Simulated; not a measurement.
# Monolayer T-PbI2, strain -3 %: surface electronic structure, part 3 of 3

Aim: the bands that angle-resolved photoemission would see on monolayer T-PbI2, strain -3 %, and the vacuum level. Spin–orbit coupling is left out of the bands unless a step names it.

DFT, PBEsol, plane-wave PAW, scalar-relativistic; PAW set soft_1.

So far, gap on the k-mesh (eV): step 2 (relaxation) 2.56.

## 3. Layer-resolved bands, DOS and potential (continued)

Simulated valence spectra by photon energy, shown to 13 eV, since a deeper line would dwarf them at some energies; the 100 % can be that line's tail at the edge; this run's widths, added to any smearing of the DOS itself: Gaussian 0.2 eV, Lorentzian 0.2 eV plus 0.08 an eV of depth. Table of intensity by binding energy, zero at the valence-band maximum; values in % of the maximum within 13 eV:

| binding energy (eV) | 21.2 eV | 40.8 eV | 250 eV | 1486.7 eV | 5414.7 eV |
| --- | --- | --- | --- | --- | --- |
| -1.0 | 2.23 | 4.80 | 2.59 | 3.07 | 3.11 |
| -0.5 | 5.04 | 7.58 | 5.54 | 6.02 | 6.19 |
| 0.0 | 32.2 | 32.6 | 34.3 | 34.5 | 36.3 |
| 0.5 | 59.4 | 59.2 | 61.5 | 61.6 | 63.2 |
| 1.0 | 93.1 | 93.2 | 93.3 | 93.3 | 93.2 |
| 1.5 | 63.3 | 64.7 | 62.6 | 63.0 | 64.4 |
| 2.0 | 54.2 | 56.9 | 52.8 | 53.6 | 56.4 |
| 2.5 | 39.4 | 43.4 | 38.1 | 39.2 | 42.0 |
| 3.0 | 26.9 | 31.6 | 25.9 | 27.1 | 29.3 |
| 3.5 | 8.17 | 13.2 | 8.48 | 9.47 | 10.2 |
| 4.0 | 3.04 | 8.43 | 3.82 | 4.81 | 5.11 |
| 4.5 | 1.79 | 7.67 | 2.82 | 3.87 | 4.15 |
| 5.0 | 1.32 | 7.75 | 2.64 | 3.77 | 4.14 |
| 5.5 | 1.19 | 8.25 | 2.96 | 4.18 | 4.80 |
| 6.0 | 1.42 | 9.20 | 4.16 | 5.45 | 6.73 |
| 6.5 | 2.73 | 11.3 | 8.44 | 9.72 | 13.3 |
| 7.0 | 6.21 | 15.4 | 18.6 | 19.9 | 29.0 |
| 7.5 | 5.34 | 15.7 | 15.9 | 17.6 | 25.3 |
| 8.0 | 1.95 | 14.2 | 7.27 | 9.22 | 11.9 |
| 8.5 | 0.912 | 15.1 | 5.24 | 7.40 | 8.66 |
| 9.0 | 0.557 | 17.1 | 5.42 | 7.77 | 8.74 |
| 9.5 | 0.392 | 19.9 | 6.91 | 9.36 | 10.5 |
| 10.0 | 0.299 | 23.8 | 10.5 | 12.7 | 14.7 |
| 10.5 | - | 30.0 | 19.2 | 20.2 | 24.6 |
| 11.0 | - | 40.9 | 41.5 | 38.4 | 49.0 |
| 11.5 | - | 52.0 | 59.9 | 53.9 | 69.6 |
| 12.0 | - | 56.9 | 41.0 | 41.6 | 51.3 |
| 12.5 | - | 67.1 | 22.2 | 30.4 | 33.7 |

Maxima picked by a test of local sharpness, so broad peaks and shoulders can be missing; peaks within 0.45 eV of a curve's cut are left out. Valence peaks, by row:

| photon energy (eV) | binding energy (eV) | height (% of the maximum within 13 eV) | main shell | its share (%) |
| --- | --- | --- | --- | --- |
| 21.2 | 7.2 | 6.909 | I 5p | 57.14 |
| 21.2 | 2.1 | 55.74 | I 5p | 87.46 |
| 21.2 | 1.1 | 100 | I 5p | 97.65 |
| 40.8 | 15.9 | 1362 | Pb 5d | 99.97 |
| 40.8 | 7.25 | 16.49 | Pb 5d | 62.21 |
| 40.8 | 2.15 | 58.66 | I 5p | 74.98 |
| 40.8 | 1.1 | 100 | I 5p | 88.66 |
| 250 | 15.9 | 88.02 | Pb 5d | 98.18 |
| 250 | 11.45 | 60.28 | I 5s | 93.14 |
| 250 | 7.2 | 20.33 | Pb 6s | 57.05 |
| 250 | 2.1 | 54.24 | I 5p | 89.42 |
| 250 | 1.1 | 100 | I 5p | 97.16 |
| 1487 | 15.9 | 357.7 | Pb 5d | 99.65 |
| 1487 | 11.5 | 54.1 | I 5s | 76.29 |
| 1487 | 7.2 | 21.71 | Pb 6s | 55.78 |
| 1487 | 2.1 | 55.1 | I 5p | 86.31 |
| 1487 | 1.1 | 100 | I 5p | 95.26 |
| 5415 | 15.9 | 309.6 | Pb 5d | 99.45 |
| 5415 | 11.45 | 69.9 | I 5s | 82.56 |
| 5415 | 7.2 | 31.91 | Pb 6s | 67.37 |
| 5415 | 2.1 | 58.23 | I 5p | 80.46 |
| 5415 | 1.1 | 100 | I 5p | 93.84 |

From the valence-band maximum. The planar mean, electrostatic potential by z:

z (Å), planar mean, electrostatic potential (eV) and a bar from the least value:
```
        0       6.16 ##############################
        1       6.16 ##############################
        2       6.16 ##############################
        3       6.16 ##############################
        4       6.16 ##############################
        5       6.13 ##############################
        6       5.49 ############################
        7      -2.13 #######
        8      -2.65 #####
        9      -4.60 
       10      -2.46 ######
       11      -3.15 ####
       12       0.51 ##############
       13       5.89 #############################
       14       6.15 ##############################
       15       6.16 ##############################
       16       6.16 ##############################
       17       6.16 ##############################
       18       6.16 ##############################
```

Recipe: projected DOS times atomic cross section and asymmetry factor (unpolarised light, 60° from the beam), occupied states only, Fermi edge at 77 K, a Lorentzian width of 0.2 eV growing by 0.08 eV per eV of binding energy, and a resolution of 0.2 eV. Each atom is damped by exp[−depth/(λ cos θ)], θ = 30° from the normal, λ from the universal curve. Curves are cut 10 eV under the photon energy, above any shell that the free atom's threshold puts out of reach, or at the lower edge of the window: 10.3 eV at 21.2 eV, 17.8 eV at 40.8 eV, 17.8 eV at 250 eV, 17.8 eV at 1486.7 eV and 17.8 eV at 5414.7 eV. Matrix elements of the solid and inelastic losses aren't modelled, nor non-dipole terms, which matter above 3 keV.

Share of each shell in the spectrum's area (%), by photon energy:

| shell | 21.2 eV | 40.8 eV | 250 eV | 1486.7 eV | 5414.7 eV |
| --- | --- | --- | --- | --- | --- |
| I 5s | 0.0 | 0.5 | 22.0 | 7.7 | 11.3 |
| I 5p | 91.0 | 5.1 | 35.2 | 16.4 | 17.0 |
| Pb 6s | 2.5 | 0.1 | 4.1 | 2.0 | 3.8 |
| Pb 6p | 6.5 | 0.6 | 1.5 | 1.0 | 1.7 |
| Pb 5d | 0.0 | 93.6 | 37.2 | 72.9 | 66.2 |

Regions along c: top from 10.8 to 15.3 Å, middle from 8.7 to 9.9 Å.

States with weight above 0.08 nearest the zero at K of the zone, within the window kept, -3.2 to 5.5 eV (levels that the program groups as degenerate share a row):

| E (eV) | weight, total | weight, top | weight, middle |
| --- | --- | --- | --- |
| -2.73 | 2.00 | 0.50 | 0.40 |
| -2.53 | 1.00 | 0.33 | 0.04 |
| -1.18 | 2.00 | 0.66 | 0.14 |
| -0.31 | 1.00 | 0.38 | 0.10 |
| 3.71 | 2.00 | 0.39 | 0.78 |
| 4.59 | 1.00 | 0.23 | 0.10 |

States with weight above 0.08 nearest the zero at Γ of the zone, within the window kept, -3.2 to 5.5 eV (levels that the program groups as degenerate share a row):

| E (eV) | weight, total | weight, top | weight, middle |
| --- | --- | --- | --- |
| -1.45 | 1.00 | 0.29 | 0.07 |
| -0.82 | 2.00 | 0.68 | 0.14 |
| -0.56 | 2.00 | 0.74 | 0.08 |
| -0.36 | 1.00 | 0.24 | 0.15 |
| 2.56 | 1.00 | 0.20 | 0.12 |
| 3.54 | 2.00 | 0.23 | 0.90 |

States with weight above 0.08 nearest the zero at M of the zone, within the window kept, -3.2 to 5.5 eV (levels that the program groups as degenerate share a row):

| E (eV) | weight, total | weight, top | weight, middle |
| --- | --- | --- | --- |
| -3.23 | 1.00 | 0.27 | 0.15 |
| -2.12 | 1.00 | 0.28 | 0.16 |
| -1.77 | 1.00 | 0.28 | 0.13 |
| -1.18 | 1.00 | 0.35 | 0.07 |
| -0.79 | 1.00 | 0.39 | 0.02 |
| -0.72 | 1.00 | 0.30 | 0.13 |
| 3.16 | 1.00 | 0.20 | 0.22 |
| 3.99 | 1.00 | 0.25 | 0.20 |
| 4.04 | 1.00 | 0.17 | 0.46 |
| 5.36 | 1.00 | 0.25 | 0.21 |

The largest force component on a free atom is 0.044 eV/Å, a little over the usual target of 0.03 eV/Å.

## 4. Results

| Item | Value |
| --- | --- |
| ionisation potential | 6.16 eV |
| electron affinity (Kohn–Sham) | 3.62 eV |

What this shows: The valence top of monolayer T-PbI2, strain -3 % lies 6.16 eV below the vacuum and the lowest empty level 3.62 eV. The gap on the path is indirect, from a point between K and Γ to Γ. At 21.2 eV the valence spectrum has its highest listed peaks within 9.85 eV at 1.1 eV (I 5p) and 2.1 eV (I 5p). At 1486.7 eV the valence spectrum has its highest listed peaks within 13 eV at 1.1 eV (I 5p), 2.1 eV (I 5p) and 11.5 eV (I 5s), and the deeper Pb 5d line at 15.9 eV is higher still (without the spin–orbit splitting that a measurement shows). The shell named is the one with most of the intensity, cross sections included, not always the one with most states there. The strain counts from the parent's lattice, not from this functional's own. Where the k-mesh misses a band edge that the path finds, ionisation potential and affinity are moved to the path's edges (step: bands). Semilocal functionals put filled localised shells such as Pb 5d too near the top of the filled states. Spin–orbit coupling is left out, which matters for the heavy atoms here. The affinity uses the Kohn–Sham gap, which is too small, so the true affinity is lower and the true ionisation potential usually higher.

Measured cost of the runs behind these results (PbI2, 3 atoms, k-mesh 6×6×1, cutoff 420 eV), all on 4 threads of Arm Neoverse V1, shared host:

| run | level | wall time |
| --- | --- | --- |
| relaxation of atoms | PBEsol+D3(BJ) | 3.3 s |
| SCF, states at listed k-points and DOS | PBEsol | 7.1 s |

[Logs are printed without paths, hosts, clocks, repeated set-up lines and the standing remarks that a program may print on its own settings, such as how far it seeks lower states.]

[Hosts, paths, dates, database ids (printed as entryN), source tags and the programs' standing remarks are cut or masked in the printed files.]

[Maps of the electrostatic potential energy from the program leave out the sawtooth potential of an applied field or a dipole correction, so their vacuum need not be flat; work functions include it.]
